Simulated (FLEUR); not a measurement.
# Fixed-spin-moment curve of Ni3Pt with FLEUR

Aim: the energy of Ni3Pt as a function of its total spin moment.

Method: PBE; all-electron FLAPW, Dirac cores, scalar-relativistic bands, in FLEUR MaX-R8.1.

## 1. Starting point

It takes space group Pm-3m (No. 221, cubic). Conventional cell: a = 3.625 Å, b = 3.625 Å, c = 3.625 Å, α = 90.00°, β = 90.00°, γ = 90.00°. Nearest to Ni lie 8 Ni at 2.56 Å and 4 Pt at 2.56 Å. Nearest to Pt lie 12 Ni at 2.56 Å. Farther neighbours are not listed.

The cell comes from a database of computed structures and need not be the stable phase.

## 2. The free run

The free run tells which range of moments is worth scanning.

inpgen writes inp.xml from crystal.txt; cutoffs, mixing, functional, smearing and local orbitals are then set in the file. The k list default-1 (kpts.xml, not shown) is a Γ-centred 10×10×10 mesh; where the ranks do not divide the number of points, some are split in two of half the weight.

inp.xml

```
<?xml version="1.0" encoding="UTF-8" standalone="no"?>
<fleurInput fleurInputVersion="0.39">
   <comment>
      Ni3Pt
   </comment>
   <calculationSetup>
      <cutoffs Kmax="3.6" Gmax="10.8" GmaxXC="10.8" numbands="0"/>
      <scfLoop itmax="120" minDistance="0.00002" maxIterBroyd="15" imix="Anderson" alpha="0.05" precondParam="0.0" spinf="2.0" sdNocoIR="T"/>
      <coreElectrons ctail="T" frcor="F" kcrel="0" coretail_lmax="0"/>
      <xcFunctional name="pbe" relativisticCorrections="F"/>
      <magnetism jspins="2"/>
      <soc l_soc="F" theta="0.0" phi="0.0" spav="F"/>
      <expertModes spex="0" secvar="F"/>
      <geometryOptimization l_f="F" forcealpha="1.0" forcemix="BFGS" epsdisp="0.00001" epsforce="0.00001"/>
      <ldaU l_linMix="F" mixParam="0.05" spinf="1.0"/>
   </calculationSetup>
   <cell>
      <bzIntegration valenceElectrons="70.0" mode="hist" fermiSmearingEnergy="0.00183747">
         <kPointListSelection listName="default-1"/>
         <xi:include xmlns:xi="http://www.w3.org/2001/XInclude" href="kpts.xml"> </xi:include>
      </bzIntegration>
      <xi:include xmlns:xi="http://www.w3.org/2001/XInclude" href="sym.xml"> </xi:include>
      <bulkLattice scale="1.0">
         <bravaisMatrix>
            <row-1>    6.8494385534205611     0.0000000000000000     0.0000000000000000</row-1>
            <row-2>    0.0000000000000000     6.8494385534205611     0.0000000000000000</row-2>
            <row-3>    0.0000000000000000     0.0000000000000000     6.8494385534205611</row-3>
         </bravaisMatrix>
      </bulkLattice>
   </cell>
   <atomSpecies>
      <species name="Nickel (Ni1.000" element="Ni" atomicNumber="28">
         <mtSphere radius="2.36" gridPoints="781" logIncrement="0.016"/>
         <atomicCutoffs lmax="8" lnonsphr="6"/>
         <electronConfig flipSpins="F">
            <coreConfig>(1s1/2) (2s1/2) (2p1/2) (2p3/2)</coreConfig>
            <valenceConfig>(3s1/2) (3p1/2) (3p3/2) (4s1/2) (3d3/2) (3d5/2)</valenceConfig>
            <stateOccupation state="(3d3/2)" spinUp="1.6" spinDown="1.6"/>
            <stateOccupation state="(3d5/2)" spinUp="2.9" spinDown="1.9"/>
         </electronConfig>
         <energyParameters s="4" p="4" d="3" f="4"/>
         <lo type="SCLO" l="0" n="3" eDeriv="0"/>
         <lo type="SCLO" l="1" n="3" eDeriv="0"/>
      </species>
      <species name="Platinum (Pt)" element="Pt" atomicNumber="78">
         <mtSphere radius="2.36" gridPoints="781" logIncrement="0.017"/>
         <atomicCutoffs lmax="8" lnonsphr="6"/>
         <electronConfig flipSpins="F">
            <coreConfig>(1s1/2) (2s1/2) (2p1/2) (2p3/2) (3s1/2) (3p1/2) (3p3/2) (4s1/2) (3d3/2) (3d5/2) (4p1/2) (4p3/2) (5s1/2) (4d3/2) (4d5/2) (4f5/2) (4f7/2)</coreConfig>
            <valenceConfig>(5p1/2) (5p3/2) (6s1/2) (5d3/2) (5d5/2)</valenceConfig>
            <stateOccupation state="(6s1/2)" spinUp="0.500000" spinDown="0.500000"/>
            <stateOccupation state="(5d3/2)" spinUp="1.800000" spinDown="1.800000"/>
            <stateOccupation state="(5d5/2)" spinUp="2.700000" spinDown="2.700000"/>
         </electronConfig>
         <energyParameters s="6" p="6" d="5" f="5"/>
         <lo type="SCLO" l="1" n="5" eDeriv="0"/>
      </species>
   </atomSpecies>
   <atomGroups>
      <atomGroup species="Nickel (Ni1.000">
         <relPos label="                   1">1.000/2.000 .0000000000 1.000/2.000</relPos>
         <relPos label="                   2">.0000000000 1.000/2.000 1.000/2.000</relPos>
         <relPos label="                   3">1.000/2.000 1.000/2.000 .0000000000</relPos>
         <force calculate="T" relaxXYZ="TTT"/>
      </atomGroup>
      <atomGroup species="Platinum (Pt)">
         <relPos label="                   4">.0000000000 .0000000000 .0000000000</relPos>
         <force calculate="T" relaxXYZ="TTT"/>
      </atomGroup>
   </atomGroups>
   <output dos="F" band="F" slice="F">
      <bandDOS minEnergy="-.5*Htr" maxEnergy="0.5*Htr" sigma="0.015" storeEVData="T"/>
      <plotting iplot="0" polar="F">
         <plot TwoD="T" vec1="  1.0  0.0  0.0" vec2="  0.0  1.0  0.0" vec3="  0.0  0.0  1.0" zero="  0.0  0.0  0.0" file="plot"/>
      </plotting>
      <moessbauerParams electricFieldGradient="F" isomerShift="F" coreHyperfine="F" valenceHyperfine="F"/>
   </output>
</fleurInput>
```

crystal.txt

```
Ni3Pt
&input film=F cartesian=F /
3.62456679000  0.00000000000  0.00000000000
0.00000000000  3.62456679000  0.00000000000
0.00000000000  0.00000000000  3.62456679000
1.8897261246
1.0 1.0 1.0

4
28 0.50000000000  0.00000000000  0.50000000000 : 1.000
28 0.00000000000  0.50000000000  0.50000000000 : 1.000
28 0.50000000000  0.50000000000  0.00000000000 : 1.000
78 0.00000000000  0.00000000000  0.00000000000

&kpt div1=10 div2=10 div3=10 gamma=T /
```

Run with:

```bash
$ OMP_NUM_THREADS=1 inpgen -f crystal.txt > inpgen.log  # inp.xml is then edited as shown
$ OMP_NUM_THREADS=1 mpirun -n 4 fleur_MPI > fleur.log
```

Output:

```text
Welcome to FLEUR        (www.flapw.de)
      MaX-Release 8.1          (www.max-centre.eu)

 ========== k-point set info ==========
 Selected k-point list: default-1
 k-point list type: mesh
 10 x 10 x 10
 Number of k points: 56

 ------------Calculation Setup---------------------------
 Number of MPI-tasks      :            4
 Number of PE/node        :            4
 Number of OMP-threads    :            1
 k-points in parallel     :            4
 pe's per k-point         :            1
 No of k-point loops      :           14
 Eigenvalue solver        :       lapack
 Number of basis functions:          304
 Approximate size of matrices (H+S) per k-point:         0.001 GB
 --------------------------------------------------------
 Iteration:     1   Distance:      41.34852463 me/bohr^3
 Iteration:     2   Distance:      20.03403063 me/bohr^3
 Iteration:     3   Distance:      11.34312930 me/bohr^3
 Iteration:     4   Distance:       9.41676458 me/bohr^3
 Iteration:     5   Distance:       5.29576459 me/bohr^3
 Iteration:     6   Distance:       2.01610393 me/bohr^3
 Iteration:     7   Distance:       1.52503957 me/bohr^3
 Iteration:     8   Distance:       1.34691680 me/bohr^3
 Iteration:     9   Distance:       0.43521904 me/bohr^3
 Iteration:    10   Distance:       0.24162761 me/bohr^3
 Iteration:    11   Distance:       0.15498522 me/bohr^3
 Iteration:    12   Distance:       0.08876268 me/bohr^3
 Iteration:    13   Distance:       0.09593496 me/bohr^3
 Iteration:    14   Distance:       0.02917088 me/bohr^3
 Iteration:    15   Distance:       0.02795356 me/bohr^3
 Iteration:    16   Distance:       0.02653390 me/bohr^3
 Iteration:    17   Distance:       0.01945690 me/bohr^3
 Iteration:    18   Distance:       0.00564118 me/bohr^3
 Iteration:    19   Distance:       0.00298054 me/bohr^3
 Iteration:    20   Distance:       0.00191674 me/bohr^3
 Iteration:    21   Distance:       0.00154688 me/bohr^3
 Iteration:    22   Distance:       0.00033925 me/bohr^3
 Iteration:    23   Distance:       0.00015956 me/bohr^3
 Iteration:    24   Distance:       0.00018000 me/bohr^3
 Iteration:    25   Distance:       0.00011245 me/bohr^3
 Iteration:    26   Distance:       0.00003782 me/bohr^3
 Iteration:    27   Distance:       0.00004173 me/bohr^3
 Iteration:    28   Distance:       0.00000614 me/bohr^3

 ********************************************************************
 Run finished successfully
 Stop message:
   all done
 ********************************************************************

--- out.xml (last complete iteration) ---
<iteration numberForCurrentRun="   28" overallNumber="   28">
         [... left out ...]
         <bandgap value="0.0002655383" units="eV"/>
         <sumValenceSingleParticleEnergies value="-53.3934804072" units="Htr"/>
         <FermiEnergy value="0.3856135088" units="Htr"/>
         <valenceDensity>
            <mtCharges spin="1">
               <mtCharge atomType="1" total="9.0107102" s="1.2297323" p="3.2256525" d="4.5283176" f="0.0199576"/>
               <mtCharge atomType="2" total="7.2311244" s="0.2381047" p="3.1386031" d="3.8293163" f="0.0197669"/>
            </mtCharges>
            <mtCharges spin="2">
               <mtCharge atomType="1" total="8.2934898" s="1.2324815" p="3.2411010" d="3.7927516" f="0.0203699"/>
               <mtCharge atomType="2" total="6.8756450" s="0.2412620" p="3.1531602" d="3.4551748" f="0.0208253"/>
            </mtCharges>
            <spinDependentCharge spin="1" total="36.2095693" interstitial="1.9463142" mtSpheres="34.2632551"/>
            <spinDependentCharge spin="2" total="33.7904307" interstitial="2.0343161" mtSpheres="31.7561145"/>
            <totalCharge value="70.0000000000"/>
         </valenceDensity>
         [... left out ...]
         <allElectronCharges>
            <spinDependentCharge spin="1" total="82.2095693" interstitial="1.9473135" mtSpheres="80.2622558"/>
            <spinDependentCharge spin="2" total="79.7904307" interstitial="2.0353147" mtSpheres="77.7551160"/>
            <totalCharge value="161.9999999836"/>
         </allElectronCharges>
         <magneticMomentsInMTSpheres units="muBohr">
            <globalMagMoment atomType="1" vec="0.00000   0.00000   0.71722"/>
            <localMagMoment atomType="1" vec="0.00000   0.00000   0.71722"/>
            <globalMagMoment atomType="2" vec="0.00000   0.00000   0.35548"/>
            <localMagMoment atomType="2" vec="0.00000   0.00000   0.35548"/>
         </magneticMomentsInMTSpheres>
         <moessbauerParams unitsHFF="kG" unitsIS="e/bohr^3" unitsEFG="Htr/bohr^2">
         </moessbauerParams>
         <totalEnergy value="   -23009.2306543662" units="Htr">
            <sumOfEigenvalues value="   -13942.5256430868">
               <coreElectrons value="-13889.1321626796"/>
               <valenceElectrons value="-53.3934804072"/>
            </sumOfEigenvalues>
            <densityCoulombPotentialIntegral value="-38973.2255916793"/>
            <densityEffectivePotentialIntegral value="-39688.7588727963"/>
            <chargeDenXCDenIntegral value="-548.1564920040"/>
            <FockExchangeEnergyValence value="0.0000000000"/>
            <FockExchangeEnergyCore value="0.0000000000"/>
            <atomTypeDependentContributions atomType="1">
               <electronNucleiInteractionDifferentMTs value="5478.6017221654"/>
               <MadelungTerm value="-28.7578221651"/>
            </atomTypeDependentContributions>
            <atomTypeDependentContributions atomType="2">
               <electronNucleiInteractionDifferentMTs value="23169.5368212014"/>
               <MadelungTerm value="-43.7982307001"/>
            </atomTypeDependentContributions>
            <tkbTimesEntropy value="0.0020037781"/>
            <freeEnergy value="-23009.2326581442"/>
            <extrapolationTo0K value="-23009.2316562552"/>
         </totalEnergy>
         <densityConvergence units="me/bohr^3">
            <chargeDensity spin="1" distance="0.0000022837"/>
            <chargeDensity spin="2" distance="0.0000052486"/>
            <overallChargeDensity distance="0.0000061393"/>
            <spinDensity distance="0.0000052760"/>
         </densityConvergence>
      </iteration>
```

It took 67 s on 4 MPI ranks of Arm Neoverse N1, shared host; peak memory 0.21 GiB; 4.4 min of CPU time.

Spin moment in the muffin-tin sphere by atom:

```csv
atom,spin moment in the muffin-tin sphere (μB)
Ni1,0.717
Ni2,0.717
Ni3,0.717
Pt4,0.355
```

This step gave:

| Property | Result |
| --- | --- |
| free energy | -626113.1171 eV |
| program's band gap on this mesh (in a metal only a level spacing) | 2.66e-4 eV |
| magnetization | 2.419 μB |
| final state | ferromagnetic |

After 28 cycles the largest moment stands at 0.717 μB.

## 3. No spin polarisation

inp.xml, as its differences from that of step 2:

```diff
@@ -10,3 +10,3 @@
       <xcFunctional name="pbe" relativisticCorrections="F"/>
-      <magnetism jspins="2"/>
+      <magnetism jspins="1"/>
       <soc l_soc="F" theta="0.0" phi="0.0" spav="F"/>
@@ -31,3 +31,3 @@
    <atomSpecies>
-      <species name="Nickel (Ni1.000" element="Ni" atomicNumber="28">
+      <species name="Nickel (Ni)" element="Ni" atomicNumber="28">
          <mtSphere radius="2.36" gridPoints="781" logIncrement="0.016"/>
@@ -37,4 +37,4 @@
             <valenceConfig>(3s1/2) (3p1/2) (3p3/2) (4s1/2) (3d3/2) (3d5/2)</valenceConfig>
-            <stateOccupation state="(3d3/2)" spinUp="1.6" spinDown="1.6"/>
-            <stateOccupation state="(3d5/2)" spinUp="2.9" spinDown="1.9"/>
+            <stateOccupation state="(3d3/2)" spinUp="1.600000" spinDown="1.600000"/>
+            <stateOccupation state="(3d5/2)" spinUp="2.400000" spinDown="2.400000"/>
          </electronConfig>
@@ -59,3 +59,3 @@
    <atomGroups>
-      <atomGroup species="Nickel (Ni1.000">
+      <atomGroup species="Nickel (Ni)">
          <relPos label="                   1">1.000/2.000 .0000000000 1.000/2.000</relPos>
```

crystal.txt

```
Ni3Pt
&input film=F cartesian=F /
3.62456679000  0.00000000000  0.00000000000
0.00000000000  3.62456679000  0.00000000000
0.00000000000  0.00000000000  3.62456679000
1.8897261246
1.0 1.0 1.0

4
28 0.50000000000  0.00000000000  0.50000000000
28 0.00000000000  0.50000000000  0.50000000000
28 0.50000000000  0.50000000000  0.00000000000
78 0.00000000000  0.00000000000  0.00000000000

&kpt div1=10 div2=10 div3=10 gamma=T /
```

Output:

```text
[banner, memory and clock lines left out]
Welcome to FLEUR        (www.flapw.de)
      MaX-Release 8.1          (www.max-centre.eu)

 ========== k-point set info ==========
 Selected k-point list: default-1
 k-point list type: mesh
 10 x 10 x 10
 Number of k points: 56

 [... set-up left out ...]
 Iteration:     1   Distance:      44.28272514 me/bohr^3
 Iteration:     2   Distance:      21.51209706 me/bohr^3
 Iteration:     3   Distance:      13.48407603 me/bohr^3
 Iteration:     4   Distance:      12.34197541 me/bohr^3
 Iteration:     5   Distance:       7.05016500 me/bohr^3
 Iteration:     6   Distance:       5.40841523 me/bohr^3
 Iteration:     7   Distance:       2.81963795 me/bohr^3
 Iteration:     8   Distance:       1.72748663 me/bohr^3
[... lines left out ...]
 Iteration:    17   Distance:       0.00171205 me/bohr^3
 Iteration:    18   Distance:       0.00026979 me/bohr^3
 Iteration:    19   Distance:       0.00016399 me/bohr^3
 Iteration:    20   Distance:       0.00003827 me/bohr^3
 Iteration:    21   Distance:       0.00003591 me/bohr^3
 Iteration:    22   Distance:       0.00000402 me/bohr^3

 ********************************************************************
 Run finished successfully
 Stop message:
   all done
 ********************************************************************

--- out.xml (last complete iteration) ---
<iteration numberForCurrentRun="   22" overallNumber="   22">
         [... left out ...]
         <bandgap value="0.0004589220" units="eV"/>
         <sumValenceSingleParticleEnergies value="-53.2903827313" units="Htr"/>
         <FermiEnergy value="0.3818583178" units="Htr"/>
         [... left out ...]
         <totalEnergy value="   -23009.2257406195" units="Htr">
            <sumOfEigenvalues value="   -13942.7962095711">
               <coreElectrons value="-13889.5058268398"/>
               <valenceElectrons value="-53.2903827313"/>
            </sumOfEigenvalues>
         [... left out ...]
            <freeEnergy value="-23009.2287840601"/>
            <extrapolationTo0K value="-23009.2272623398"/>
         </totalEnergy>
         <densityConvergence units="me/bohr^3">
            <chargeDensity spin="1" distance="0.0000040232"/>
         </densityConvergence>
      </iteration>
```

Elapsed: 29 s, on 4 MPI ranks; peak memory 0.19 GiB.

Numbers from this step:

| Quantity | Value |
| --- | --- |
| free energy | -626113.0117 eV |
| program's band gap on this mesh (in a metal only a level spacing) | 4.59e-4 eV |
| final state | non-magnetic (no spin polarisation) |

Its energy lies +105.4 meV a cell from the free run's.

## 4. Moment fixed at 2.637 μB

Two Fermi energies hold the total moment; the run starts from the free run's density.

inp.xml, as its differences from that of step 3:

```diff
@@ -10,3 +10,3 @@
       <xcFunctional name="pbe" relativisticCorrections="F"/>
-      <magnetism jspins="1"/>
+      <magnetism jspins="2" fixed_moment="2.637"/>
       <soc l_soc="F" theta="0.0" phi="0.0" spav="F"/>
@@ -31,3 +31,3 @@
    <atomSpecies>
-      <species name="Nickel (Ni)" element="Ni" atomicNumber="28">
+      <species name="Nickel (Ni1.000" element="Ni" atomicNumber="28">
          <mtSphere radius="2.36" gridPoints="781" logIncrement="0.016"/>
@@ -37,4 +37,4 @@
             <valenceConfig>(3s1/2) (3p1/2) (3p3/2) (4s1/2) (3d3/2) (3d5/2)</valenceConfig>
-            <stateOccupation state="(3d3/2)" spinUp="1.600000" spinDown="1.600000"/>
-            <stateOccupation state="(3d5/2)" spinUp="2.400000" spinDown="2.400000"/>
+            <stateOccupation state="(3d3/2)" spinUp="1.6" spinDown="1.6"/>
+            <stateOccupation state="(3d5/2)" spinUp="2.9" spinDown="1.9"/>
          </electronConfig>
@@ -59,3 +59,3 @@
    <atomGroups>
-      <atomGroup species="Nickel (Ni)">
+      <atomGroup species="Nickel (Ni1.000">
          <relPos label="                   1">1.000/2.000 .0000000000 1.000/2.000</relPos>
```

Run with:

```bash
$ OMP_NUM_THREADS=1 mpirun -n 4 fleur_MPI > fleur.log
```

Output:

```text
[banner, memory and clock lines left out]
Welcome to FLEUR        (www.flapw.de)
      MaX-Release 8.1          (www.max-centre.eu)

 ========== k-point set info ==========
 Selected k-point list: default-1
 k-point list type: mesh
 10 x 10 x 10
 Number of k points: 56

 [... set-up left out ...]
 Iteration:     1   Distance:       2.02785811 me/bohr^3
 Iteration:     2   Distance:       1.91588513 me/bohr^3
 Iteration:     3   Distance:       1.26080377 me/bohr^3
 Iteration:     4   Distance:       0.18707268 me/bohr^3
 Iteration:     5   Distance:       0.15289378 me/bohr^3
 Iteration:     6   Distance:       0.10035154 me/bohr^3
 Iteration:     7   Distance:       0.06607373 me/bohr^3
 Iteration:     8   Distance:       0.07924796 me/bohr^3
[... lines left out ...]
 Iteration:    12   Distance:       0.00119409 me/bohr^3
 Iteration:    13   Distance:       0.00063038 me/bohr^3
 Iteration:    14   Distance:       0.00035792 me/bohr^3
 Iteration:    15   Distance:       0.00004445 me/bohr^3
 Iteration:    16   Distance:       0.00004098 me/bohr^3
 Iteration:    17   Distance:       0.00001111 me/bohr^3

 ********************************************************************
 Run finished successfully
 Stop message:
   all done
 ********************************************************************

--- out.xml (last complete iteration) ---
<iteration numberForCurrentRun="   17" overallNumber="   45">
         [... left out ...]
         <bandgap value="0.0951877729" units="eV"/>
         <sumValenceSingleParticleEnergies value="-26.6394451676" units="Htr"/>
         <bandgap value="0.0041640531" units="eV"/>
         <sumValenceSingleParticleEnergies value="-53.4239361846" units="Htr"/>
         <FermiEnergy value="0.3854294441" units="Htr"/>
         <FixedTotalMoment fermiEnergyUp="0.3895306494" fermiEnergyDown="0.3854294441" units="Htr"/>
         [... left out ...]
         <magneticMomentsInMTSpheres units="muBohr">
            <globalMagMoment atomType="1" vec="0.00000   0.00000   0.77571"/>
            <globalMagMoment atomType="2" vec="0.00000   0.00000   0.39372"/>
         </magneticMomentsInMTSpheres>
         [... left out ...]
         <totalEnergy value="   -23009.2306410213" units="Htr">
            <sumOfEigenvalues value="   -13942.5360759877">
               <coreElectrons value="-13889.1121398032"/>
               <valenceElectrons value="-53.4239361846"/>
            </sumOfEigenvalues>
         [... left out ...]
            <freeEnergy value="-23009.2325205455"/>
            <extrapolationTo0K value="-23009.2315807834"/>
         </totalEnergy>
         <densityConvergence units="me/bohr^3">
            <chargeDensity spin="1" distance="0.0000056959"/>
            <chargeDensity spin="2" distance="0.0000087607"/>
            <overallChargeDensity distance="0.0000111054"/>
            <spinDensity distance="0.0000097496"/>
         </densityConvergence>
      </iteration>
```

Run time: 41 s. Hardware: 4 MPI ranks; peak memory 0.21 GiB.

This step gave:

```
magnetization : 2.637 μB
```

Its energy lies +3.7 meV a cell from the free run's.

(Part 1 of 2 ends here.)

[Logs and program files are shortened in this print: banners, set-up blocks, solver, clock and traceback lines can be left out without a mark of their own.]

[Logs are printed without paths, hosts, clocks, repeated set-up lines and the standing remarks that a program may print on its own settings, such as how far it seeks lower states.]

[Hosts, paths, dates, database ids (printed as entryN), source tags and the programs' standing remarks are cut or masked in the printed files.]

[Where a cell is said to come from a database of computed structures, the database is the Materials Project.]
